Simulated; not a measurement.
Records of electronic-structure calculations.

```xyz
6
Lattice="1.567 -5.541 0.000 1.567 5.541 0.000 0.000 0.000 4.930" Properties=species:S:1:pos:R:3 pbc="T T T" subject="Tc of P2W (Cmc2_1) from its phonons" method="DFT LDA, scalar-relativistic, plane waves, PAW; PAW set soft_1" program="unnamed code" settings_of_one_run="cutoff 420 eV, 8×8×4 k-mesh, Methfessel-Paxton occupations, smearing width 0.2 eV, 20×20×12 scattering mesh, 2×2×2 q-mesh, PAW set soft 1" cost="7 runs, 15 min in all on 8 threads of Arm Neoverse V2, shared host (the runs of this entry)" notes="The program’s warnings: phonon interpolation lacks quadrupole term. The resistivity is not converged: the component that moves most changes by 11 % between the two finest meshes at 300 K. No spin–orbit coupling, which matters for W. The run’s transport test calls it not converged in the mesh; ρ(300 K) moves by 11 % in the component that moves most. These meshes are coarse. μ* is a typed number, phonons are harmonic, and spin fluctuations are left out; with λ this near or under μ*(1 + 0.62 λ), the formulas give Tc only to its order of magnitude, or none." meshes="q 2×2×2, k 8×8×4, scattering 20×20×12" coupling_constant_lambda="0.174" log_mean_phonon_energy_omega_log="26.8 meV"
P     1.567   -0.776    0.579
P     1.567    0.776    3.044
P     1.567   -2.249    3.941
P     1.567    2.249    1.476
W     1.567   -4.507    0.001
W     1.567    4.507    2.465
```

[Logs are printed without paths, hosts, clocks, repeated set-up lines and the standing remarks that a program may print on its own settings, such as how far it seeks lower states.]

[Hosts, paths, dates, database ids (printed as entryN), source tags and the programs' standing remarks are cut or masked in the printed files.]
